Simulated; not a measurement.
**V_Mg-H (−1) in a 54-atom cell of MgS (F-43m)**

How does the lattice of MgS (F-43m) respond to V_Mg-H at charge −1, and which states lie at the filling edge? The model is a cell of 54 host atoms with 1 Mg taken out and 1 H put in.

Main program and level: unnamed code; plane-wave PAW DFT, PBEsol; relaxation and single points of a defect supercell at fixed charge in a uniform background.

## Step 1: The starting structure

The cell holds 54 atoms: 26 Mg, 27 S and 1 H. Cell: a = 11.989 Å, b = 11.989 Å, c = 11.989 Å, α = 60.0°, β = 60.0°, γ = 60.0°. It derives from MgS (space group F-43m). Nearest the centre at fractional (0.333, 0.667, 0.667): H54 at 0.95 Å, S18 at 2.45 Å, S35 at 2.45 Å, S34 at 2.45 Å, S30 at 2.45 Å, Mg23 at 4.00 Å, Mg31 at 4.00 Å, Mg13 at 4.00 Å. The cell carries charge −1.

Known beforehand: the electronic dielectric constant, 4.14, and the static one, 6.69, computed on the host (DFPT, PBEsol).

The cell's shortest repeat is 12.0 Å.

## Step 2: Geometry, PBEsol

Random displacements of about 0.08 Å break the site symmetry at the start, so that the relaxation can reach a distorted minimum if there is one. Forces are taken at one point at (¼, ¼, ¼). The cell holds 1 electron more than the neutral one, with a uniform background that keeps it neutral on the whole.

qm1.relax/input.yaml reads:

```yaml
crystal:
  lattice:
    - [0.0, 8.4772986, 8.4772986]
    - [8.4772986, 0.0, 8.4772986]
    - [8.4772986, 8.4772986, 0.0]
  atoms:
    - { symbol: Mg, position: [0.0, 0.0, 0.0] }
    - { symbol: S, position: [0.08333333, 0.08333333, 0.08333333] }
    - { symbol: Mg, position: [0.0, 0.0, 0.33333333] }
    - { symbol: S, position: [0.08333333, 0.08333333, 0.41666667] }
    - { symbol: Mg, position: [0.0, 0.0, 0.66666667] }
    - { symbol: S, position: [0.08333333, 0.08333333, 0.75] }
    - { symbol: Mg, position: [0.0, 0.33333333, 0.0] }
    - { symbol: S, position: [0.08333333, 0.41666667, 0.08333333] }
    - { symbol: Mg, position: [0.0, 0.33333333, 0.33333333] }
    - { symbol: S, position: [0.08333333, 0.41666667, 0.41666667] }
    - { symbol: Mg, position: [0.0, 0.33333333, 0.66666667] }
    - { symbol: S, position: [0.08333333, 0.41666667, 0.75] }
    - { symbol: Mg, position: [0.0, 0.66666667, 0.0] }
    - { symbol: S, position: [0.08333333, 0.75, 0.08333333] }
    - { symbol: Mg, position: [0.0, 0.66666667, 0.33333333] }
    - { symbol: S, position: [0.08333333, 0.75, 0.41666667] }
    - { symbol: Mg, position: [0.0, 0.66666667, 0.66666667] }
    - { symbol: S, position: [0.08333333, 0.75, 0.75] }
    - { symbol: Mg, position: [0.33333333, 0.0, 0.0] }
    - { symbol: S, position: [0.41666667, 0.08333333, 0.08333333] }
    - { symbol: Mg, position: [0.33333333, 0.0, 0.33333333] }
    - { symbol: S, position: [0.41666667, 0.08333333, 0.41666667] }
    - { symbol: Mg, position: [0.33333333, 0.0, 0.66666667] }
    - { symbol: S, position: [0.41666667, 0.08333333, 0.75] }
    - { symbol: Mg, position: [0.33333333, 0.33333333, 0.0] }
    - { symbol: S, position: [0.41666667, 0.41666667, 0.08333333] }
    - { symbol: Mg, position: [0.33333333, 0.33333333, 0.33333333] }
    - { symbol: S, position: [0.41666667, 0.41666667, 0.41666667] }
    - { symbol: Mg, position: [0.33333333, 0.33333333, 0.66666667] }
    - { symbol: S, position: [0.41666667, 0.41666667, 0.75] }
    - { symbol: Mg, position: [0.33333333, 0.66666667, 0.0] }
    - { symbol: S, position: [0.41666667, 0.75, 0.08333333] }
    - { symbol: Mg, position: [0.33333333, 0.66666667, 0.33333333] }
    - { symbol: S, position: [0.41666667, 0.75, 0.41666667] }
    - { symbol: S, position: [0.41666667, 0.75, 0.75] }
    - { symbol: Mg, position: [0.66666667, 0.0, 0.0] }
    - { symbol: S, position: [0.75, 0.08333333, 0.08333333] }
    - { symbol: Mg, position: [0.66666667, 0.0, 0.33333333] }
    - { symbol: S, position: [0.75, 0.08333333, 0.41666667] }
    - { symbol: Mg, position: [0.66666667, 0.0, 0.66666667] }
    - { symbol: S, position: [0.75, 0.08333333, 0.75] }
    - { symbol: Mg, position: [0.66666667, 0.33333333, 0.0] }
    - { symbol: S, position: [0.75, 0.41666667, 0.08333333] }
    - { symbol: Mg, position: [0.66666667, 0.33333333, 0.33333333] }
    - { symbol: S, position: [0.75, 0.41666667, 0.41666667] }
    - { symbol: Mg, position: [0.66666667, 0.33333333, 0.66666667] }
    - { symbol: S, position: [0.75, 0.41666667, 0.75] }
    - { symbol: Mg, position: [0.66666667, 0.66666667, 0.0] }
    - { symbol: S, position: [0.75, 0.75, 0.08333333] }
    - { symbol: Mg, position: [0.66666667, 0.66666667, 0.33333333] }
    - { symbol: S, position: [0.75, 0.75, 0.41666667] }
    - { symbol: Mg, position: [0.66666667, 0.66666667, 0.66666667] }
    - { symbol: S, position: [0.75, 0.75, 0.75] }
    - { symbol: H, position: [0.365588, 0.569904, 0.698921] }
  host:
    repeats: [3, 3, 3]
    atoms:
      - { symbol: Mg, position: [0.0, 0.0, 0.0] }
      - { symbol: S, position: [0.25, 0.25, 0.25] }
total_charge: -1
basis:
  ecutwfc: 420
  xc_grid: 2
hamiltonian:
  xc: pbesol
kpoints:
  mp_grid: { grid: [1, 1, 1], shift: [0.25, 0.25, 0.25] }
scf:
  occupations: { method: fixed }
  max_iter: 80
output:
  forces: true
  charged_corrections:
    epsilon: 4.14
    static_epsilon: 6.69
    defect_position: [0.333333, 0.666667, 0.666667]
relax:
  f_tol: 0.03
  max_steps: 80
  random_displacement: { amplitude: 0.08, seed: 1767 }
checkpoint:
  write: "../qm1.relax.run"
  compress: false
  write_wavefunctions: true
  write_every: 100000
```

Command:

```bash
$ dft run input.yaml --threads 4 --pin off --max-ram 6594MiB --backend cpu --events-out ev --progress --plain --runs-dir out
```

Numbers of over 12 decimals in the logs are rounded to 6 here.

The log of the run:

```text
[... repeated set-up lines and file paths are left out, and long positions are rounded to six places ...]
Engine: dft, aarch64-unknown-linux-gnu
Pseudopotentials: kind: paw
Pseudopotential: Mg, paw, valence charge 10, recommended cutoff 420 eV (normal), Mg.paw
Pseudopotential: S, paw, valence charge 6, recommended cutoff 420 eV (normal), S.paw
Pseudopotential: H, paw, valence charge 1, recommended cutoff 420 eV (normal), H.paw
Functional definition: PBEsol
  exchange = pbesol_x
  correlation = pbesol_c
Crystal: 54 atoms, lattice volume = 1218.435 Å³
Basis set: ecut = 420 eV, 23589 PW (Γ), exchange–correlation on 162×162×162 points (8 copies of the dense FFT grid, shifted against one another)
Bands: 266, of which v1, the nominal top of the filled ones, is band 212 counted from 1 (211 counted from 0)
Symmetry: 1 space group operations
k-points: 1
Non-local potential: Mg, projectors of the file, l = 0: 3, l = 1: 2, l = 2: 1
Non-local potential: S, projectors of the file, l = 0: 2, l = 1: 2, l = 2: 2
Non-local potential: H, projectors of the file, l = 0: 2, l = 1: 1
PAW form: soft (Blöchl's): semilocal exchange-correlation on the pseudo side does not see the compensation charge
PAW frozen core: Mg, regenerated for the run's functional, and the local potential with it (the file was generated under x = pbe(κ = 0.804, μ = 0.219515), c = pbe(β = 0.066725))
PAW frozen core: S, regenerated for the run's functional, and the local potential with it (the file was generated under x = pbe(κ = 0.804, μ = 0.219515), c = pbe(β = 0.066725))
PAW one-centre angular grid: Mg, 110 points (default); XC on 64 Gauss nodes
PAW one-centre angular grid: S, 110 points (default); XC on 64 Gauss nodes
PAW one-centre angular grid: H, 110 points (default); XC on 64 Gauss nodes
Initial density: superposition of atomic densities (neutral atoms scaled as one to the charged cell's electrons: chi_scale 0, normalization atom), corrected by the library's trained network
Initial wavefunctions: pseudopotential atomic-orbital guess
Functional: x = pbesol(κ = 0.804, μ = 0.123457), c = pbesol(β = 0.046)
SCF iter   1: F=—  HF=-73685.883586 eV  |F-HF|=—  |Δ(HF+E_count)|=         —  Δρ=6.23e-3  dr2=3.90e-1  ethr=1.77e-3  ⟨swp⟩=5.0  Hψ=748  notcnv=0  defer=49
preconditioner: auto → Resta (q_TF=auto, 2.288 Å⁻¹)  ε∞=3.6  [insulator: Δε(μ)=2.614 eV  Ē_g=9.688 eV  n_scr=258 (ndim 8)  ℏωp=15.6 eV  f_vac=0.021  ε∞_Penn≈3.6]
SCF iter   2: F=—  HF=-73685.741463 eV  |F-HF|=—  |Δ(HF+E_count)|=   1.42e-1  Δρ=2.69e-3  dr2=9.75e-2  ethr=9.20e-5  ⟨swp⟩=2.0  Hψ=471  notcnv=0  defer=52
SCF iter   3: F=—  HF=-73685.708407 eV  |F-HF|=—  |Δ(HF+E_count)|=   3.31e-2  Δρ=5.54e-4  dr2=6.98e-3  ethr=2.30e-5  ⟨swp⟩=3.0  Hψ=431  notcnv=0  defer=52
SCF iter   4: F=—  HF=-73685.708057 eV  |F-HF|=—  |Δ(HF+E_count)|=   3.49e-4  Δρ=1.49e-4  dr2=4.52e-4  ethr=1.65e-6  ⟨swp⟩=2.0  Hψ=300  notcnv=0  defer=52
SCF iter   5: F=—  HF=-73685.708191 eV  |F-HF|=—  |Δ(HF+E_count)|=   1.34e-4  Δρ=5.16e-5  dr2=3.21e-5  ethr=1.07e-7  ⟨swp⟩=2.0  Hψ=323  notcnv=0  defer=52
SCF iter   6: F=-73685.708231 eV  HF=-73685.708231 eV  |F-HF|=1.80e-7  |Δ(HF+E_count)|=   4.02e-5  Δρ=1.36e-5  dr2=3.34e-6  ethr=5.31e-9  ⟨swp⟩=4.0  Hψ=779  notcnv=0
SCF 1 converged in 6 iterations: F = -73685.708231 eV  dr2 = 3.34e-6
  greatest PAW one-centre occupation: 1.000 electrons in one spin orbital (limit 2), on the Mg atom at site 37 (counted from 0), in its partial waves of l = 0
relax step   1: F+E_penalty+E_count = -73685.70823132 eV  Δ(F+E_penalty+E_count) = +0.000e0 eV  max|allowed force component| = 1.777e0 eV/Å  Δτ_max = 0.0000 Å  (6 SCF iters, dr2 threshold 2.25e-5 eV, accepted)
[... the SCF cycles and remarks between the steps are left out from here to the last step ...]
relax step   2: F+E_penalty+E_count = -73687.36835372 eV  Δ(F+E_penalty+E_count) = -1.660e0 eV  max|allowed force component| = 8.646e-1 eV/Å  Δτ_max = 0.1937 Å  (5 SCF iters, dr2 threshold 1.00e-4 eV, accepted)
relax step   3: F+E_penalty+E_count = -73687.66150376 eV  Δ(F+E_penalty+E_count) = -2.932e-1 eV  max|allowed force component| = 4.439e-1 eV/Å  Δτ_max = 0.1936 Å  (5 SCF iters, dr2 threshold 4.67e-5 eV, accepted)
relax step   4: F+E_penalty+E_count = -73687.68293904 eV  Δ(F+E_penalty+E_count) = -2.144e-2 eV  max|allowed force component| = 3.910e-2 eV/Å  Δτ_max = 0.0586 Å  (4 SCF iters, dr2 threshold 4.66e-5 eV, accepted)
relax step   5: F+E_penalty+E_count = -73687.68294223 eV  Δ(F+E_penalty+E_count) = -3.189e-6 eV  max|allowed force component| = 3.892e-2 eV/Å  Δτ_max = 0.0000 Å  (4 SCF iters, accepted)
SCF iter   1: F=—  HF=-73687.683751 eV  |F-HF|=—  |Δ(HF+E_count)|=         —  Δρ=3.82e-4  dr2=1.04e-3  ethr=3.01e-6  ⟨swp⟩=6.0  Hψ=596  notcnv=0  defer=52
SCF iter   2: F=—  HF=-73687.683674 eV  |F-HF|=—  |Δ(HF+E_count)|=   7.67e-5  Δρ=2.03e-4  dr2=2.84e-4  ethr=2.45e-7  ⟨swp⟩=2.0  Hψ=287  notcnv=0  defer=52
SCF iter   3: F=—  HF=-73687.683682 eV  |F-HF|=—  |Δ(HF+E_count)|=   7.63e-6  Δρ=2.48e-5  dr2=1.14e-5  ethr=6.71e-8  ⟨swp⟩=2.0  Hψ=427  notcnv=0  defer=50
SCF iter   4: F=—  HF=-73687.684332 eV  |F-HF|=—  |Δ(HF+E_count)|=   6.50e-4  Δρ=6.06e-6  dr2=9.65e-7  ethr=2.69e-9  ⟨swp⟩=2.0  Hψ=402  notcnv=0  defer=50
SCF iter   5: F=-73687.684332 eV  HF=-73687.684332 eV  |F-HF|=1.94e-8  |Δ(HF+E_count)|=   2.71e-7  Δρ=1.99e-6  dr2=9.15e-8  ethr=2.36e-11  ⟨swp⟩=4.0  Hψ=880  notcnv=0
SCF 6 converged in 5 iterations: F = -73687.684332 eV  dr2 = 9.15e-8
relax step   6: F+E_penalty+E_count = -73687.68433232 eV  Δ(F+E_penalty+E_count) = -1.390e-3 eV  max|allowed force component| = 1.581e-2 eV/Å  Δτ_max = 0.0120 Å  (5 SCF iters, accepted)
NSCF: frozen V_eff on 1 k-points
the band table was solved once a step of the walk had ended and its energy, with any forces and stress, was formed, with the checks that follow a solve (1205 applications of the Hamiltonian). They found nothing against the state; [...]
SCF converged after 5 iterations
Free energy (F): -73687.684332 eV
Harris-Foulkes:  -73687.684332 eV  (|F-HF|=1.94e-8)
Internal energy: -73687.684332 eV  (E = F + TS)
E sigma→0 (E₀):  -73687.684332 eV
Fermi energy:    3.763603 eV
--- Per-component energies (eV) ---
  E_band       = -9653.177563
  E_kinetic    = 4910.750932
  E_local      = -49652.722198  (includes V_loc(G=0)·N_el)
  E_nonlocal   = 3266.131171
  E_hartree    = 18010.841073
  E_xc         = -3377.260170
  E_vxc        = -3373.426189  (∫ρ·V_xc dr)
  E_paw        = -23084.326184  (= ΣΔE_a)
  E_vpaw       = -825.593994  (= ΣTr[D̂ρ^β])
  E_aug_tail   = -0.001141  (compensation charges beyond the density's cutoff)
  E_ewald      = -23764.300865
  E_core_change = 3.203050  (= ΣΔE_core)
  E_smearing   = -0.000000  (= −TS)
  E_closure    = 0.000000  (closes the sum)
  E_deformation_potential = -10.357346  (in the stress; not in F)
  Σ components = -73687.684332   (vs F -73687.684332, Δ=0.00e0)
--- Forces (eV/Å), atoms counted from 1 ---
  atom   1  Mg     0.00164926    -0.00177551    -0.00335153
  atom   2  S     -0.00098280    -0.00179375    -0.00204338
  [... 2 atoms left out ...]
  atom   5  Mg    -0.00070410    -0.00105422    -0.00668782
  [... 7 atoms left out ...]
  atom  13  Mg    -0.00241169    -0.00186202     0.00071583
  [... 4 atoms left out ...]
  atom  18  S     -0.00194808     0.00114206    -0.00268590
  [... 4 atoms left out ...]
  atom  23  Mg    -0.00076097     0.00245194    -0.00378496
  [... 6 atoms left out ...]
  atom  30  S      0.01581294    -0.00039933     0.00842039
  atom  31  Mg    -0.00169855    -0.00046564     0.00077965
  [... 2 atoms left out ...]
  atom  34  S     -0.00205326     0.00233009    -0.00048612
  atom  35  S     -0.00130859     0.00594738    -0.00451122
  [... 16 atoms left out ...]
  atom  52  Mg     0.00254024     0.00206773     0.00277619
  [... 1 atom left out ...]
  atom  54  H     -0.01379461     0.00845738    -0.01195540
  max |Σ_I F_I| component: 3.01e-5 eV/Å
--- Charged-cell corrections in eV (Makov–Payne, q = -1.000 e, ε = 6.690) ---
  F (periodic)     = -73687.684332  (uncorrected; the corrections below are reported, never added to it)
  E_corr1          = +0.291028  (monopole, q²α_M/2εL)
  F Makov-Payne    = -73687.393305  (F + E_corr1; no measured alignment; for a localised charge, not one spread in a band: unchecked)
  no potential alignment in this run, which stands beside a crystal: run the host's input off dft write-host-input, and read the two finished runs by dft place-levels (neither reads a slab, a wire or a sheet, whose cell leaves a vacuum)
--- Band table (eV) ---
  k-point 0: bands = ["-70.7438", "-70.7289", "-70.7283", "-70.6145", [... 258 left out ...] "10.4576", "10.5719", "10.5941", "10.6351"]
--- Relaxed structure (6 steps of the walk, 6 accepted, 0 SCFs on fresh bases) ---
  F+E_penalty+E_count = -73687.68433232 eV   max|allowed force component| = 1.581e-2 eV/Å
  atoms:
    - { symbol: Mg, position: [0.000485, 0.000683, -0.001920] }
    - { symbol: S, position: [0.082116, 0.086294, 0.082228] }
    [... 2 atoms left out ...]
    - { symbol: Mg, position: [0.005489, -0.010453, 0.668636] }
    [... 7 atoms left out ...]
    - { symbol: Mg, position: [0.000377, 0.673878, -0.008915] }
    [... 4 atoms left out ...]
    - { symbol: S, position: [0.089089, 0.746376, 0.748923] }
    [... 4 atoms left out ...]
    - { symbol: Mg, position: [0.335804, -0.010619, 0.668299] }
    [... 6 atoms left out ...]
    - { symbol: S, position: [0.421980, 0.403429, 0.754481] }
    - { symbol: Mg, position: [0.334307, 0.674078, -0.009871] }
    [... 2 atoms left out ...]
    - { symbol: S, position: [0.416101, 0.746676, 0.421930] }
    - { symbol: S, position: [0.414718, 0.745723, 0.747523] }
    [... 16 atoms left out ...]
    - { symbol: Mg, position: [0.657282, 0.673794, 0.667150] }
    [... 1 atom left out ...]
    - { symbol: H, position: [0.377238, 0.543622, 0.709608] }
```

It took 55 s on 4 threads of Arm Neoverse V2, shared host; peak memory 2 GiB; 3.5 min of CPU time.

Relaxation path:

```tsv
step	energy less that of the first step (eV)	largest force component (eV/Å)
1	0.0000	1.7771
2	-1.6601	0.8646
3	-1.9533	0.4439
4	-1.9747	0.0391
5	-1.9747	0.0389
6	-1.9761	0.0158
```

The atoms that moved most (Å, from the sites as typed, ahead of the random displacement, the mean shift of all atoms taken out):

```tsv
atom	dx	dy	dz	length
H54	-0.136	0.196	-0.132	0.273
S30	-0.078	0.090	-0.075	0.141
Mg46	-0.047	0.051	0.096	0.119
Mg23	-0.080	0.042	-0.077	0.119
Mg25	0.099	0.048	-0.043	0.118
Mg5	-0.075	0.070	-0.050	0.115
Mg21	-0.053	0.068	-0.071	0.112
Mg29	-0.039	-0.096	-0.039	0.110
```

The largest force component ends at 0.0158 eV/Å, within the tolerance of 0.03 eV/Å. The energy fell by 1.98 eV, counted from the randomly displaced start.

The atoms nearest to the centre after the run:

```tsv
atom	distance (Å)
H54	1.206
S35	2.362
S18	2.391
S34	2.396
S30	2.577
Mg23	3.894
Mg5	3.901
Mg21	3.909
Mg31	3.929
Mg52	3.930
Mg13	3.941
Mg33	3.945
Mg17	3.946
Mg50	3.947
```

Neighbours of the added atoms: H54: S30 1.37, S35 2.95, S34 3.03 Å.

[end of part 1 of 2]

[Logs are printed without paths, hosts, clocks, repeated set-up lines and the standing remarks that a program may print on its own settings, such as how far it seeks lower states.]

[Hosts, paths, dates, database ids (printed as entryN), source tags and the programs' standing remarks are cut or masked in the printed files.]

[A defect's name tells the site on which it was built; relaxed atoms can leave that site.]

[For some hosts the program warned that the k-mesh of the response run may be too coarse for force constants and the static dielectric constant; such warnings are not shown here.]
